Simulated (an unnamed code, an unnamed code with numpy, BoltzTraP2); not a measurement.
## ZnO (zincite): |S| of holes against n = N_ionised, fitted and tested on a withheld row

System: ZnO (zincite), 2 Zn and 2 O in the cell, space group P6_3mc. Cell as run: a = 3.249, b = 3.249, c = 5.206 Å, angles 90.0, 90.0, 120.0°, 4 atoms. From the study “What limits the mobility in ZnO (zincite)”.

Method: DFT LDA, scalar-relativistic, plane waves, PAW (unnamed code). Settings shared by all rows: cutoff 420 eV. The relaxation-time mobilities include in-scattering, computed again from the inputs after a first pass without it. The continuum model cannot tell whether a carrier traps itself on a few atoms, as holes do in many halides and oxides. Two models stand side by side: the polaron model dresses the carrier and counts polar modes alone, while the relaxation-time model keeps the bare mass and adds acoustic and impurity scattering, so their mobilities need not agree. Hellwarth's formula also reads low where kT is well under the phonon energy, by about 3kT/2ħω. These are closed-form models on parabolic, isotropic bands, good for trends.

Parabolic valleys; elastic rates added, polar scattering with in-scattering (Rode's ladder).

The table, with one value held back:

| n = N_ionised (cm⁻³) | \|S\| of holes (μV/K) |
| --- | --- |
| 1.000e15 | 1176 |
| 1.000e16 | 978 |
| 1.000e17 | 781 |
| 1.000e18 | 589 |
| 1.000e19 | ? |
| 1.000e20 | 210 |

Q: Fit the rows given and predict the |S| of holes at n = N_ionised = 1.000e19 cm⁻³.

**Law.** For a non-degenerate semiconductor the Seebeck coefficient moves by (k/e) ln 10 = 198 μV/K for each decade of carriers, a straight line in log10 n. Only rows with |S| over 200 μV/K (a picked bound, near the onset of degeneracy) and past any maximum of |S| are used. In symbols, S = c0 + c1 log10 n, with |S| of holes in μV/K.

**Fit.** Least squares on 5 rows: the means are 17.2 for log10 n and 746.8 for the value; the sums about the means are Sxx = 14.8 and Sxy = -2857.8. So c1 = Sxy/Sxx = -193.09 and c0 = 746.8 − c1 × 17.2 = 4068.03.

| n = N_ionised (cm⁻³) | log10 n | computed | fit | computed − fit |
| --- | --- | --- | --- | --- |
| 1.000e15 | 15 | 1176 | 1171.7 | 4.3 |
| 1.000e16 | 16 | 978 | 978.6 | -0.6 |
| 1.000e17 | 17 | 781 | 785.5 | -4.5 |
| 1.000e18 | 18 | 589 | 592.4 | -3.4 |
| 1.000e20 | 20 | 210 | 206.2 | 3.8 |

The slope is -193 μV/K a decade, 97 % of the non-degenerate 198.

**Prediction.** At n = N_ionised = 1.000e19 cm⁻³, log10 n = 19, so the law predicts 399.3 μV/K. The computed value is 402 μV/K, 2.7 above the prediction (0.7 % of it). The row lies between fitted rows, so this is an interpolation. The miss is smaller than the rms residual of the fit, 3.6.

Measured cost of this study's runs, whether or not they are used above (LDA, ZnO, 4 atoms), all on 4 threads of Arm Neoverse V2, shared host:

| program | run | k-mesh | cutoff | dense mesh | runs | wall time |
| --- | --- | --- | --- | --- | --- | --- |
| unnamed code | SCF | 6×6×4 | 420 eV | – | 1 | 0.65 s |
| unnamed code | relaxation of atoms | 9×9×6 | 420 eV | – | 1 | 5.2 s |
| unnamed code | SCF, dense-mesh levels and bands, from a saved state | 9×9×6 | 420 eV | 24×24×12 | 1 | 10 s |
| unnamed code | SCF and states at listed k-points, from a saved state | 9×9×6 | 420 eV | – | 1 | 3.4 s |
| BoltzTraP2 | BoltzTraP2 interpolation and integration | – | – | 24×24×12 | 1 | 5.2 s |
| unnamed code | relaxation of atoms and states at listed k-points | 9×9×4 | 420 eV | – | 6 | 2.1 to 6.8 s each |
| unnamed code | DFPT phonons | 9×9×6 | 420 eV | – | 1 | 52 s |

[Hosts, paths, dates, database ids (printed as entryN), source tags and the programs' standing remarks are cut or masked in the printed files.]
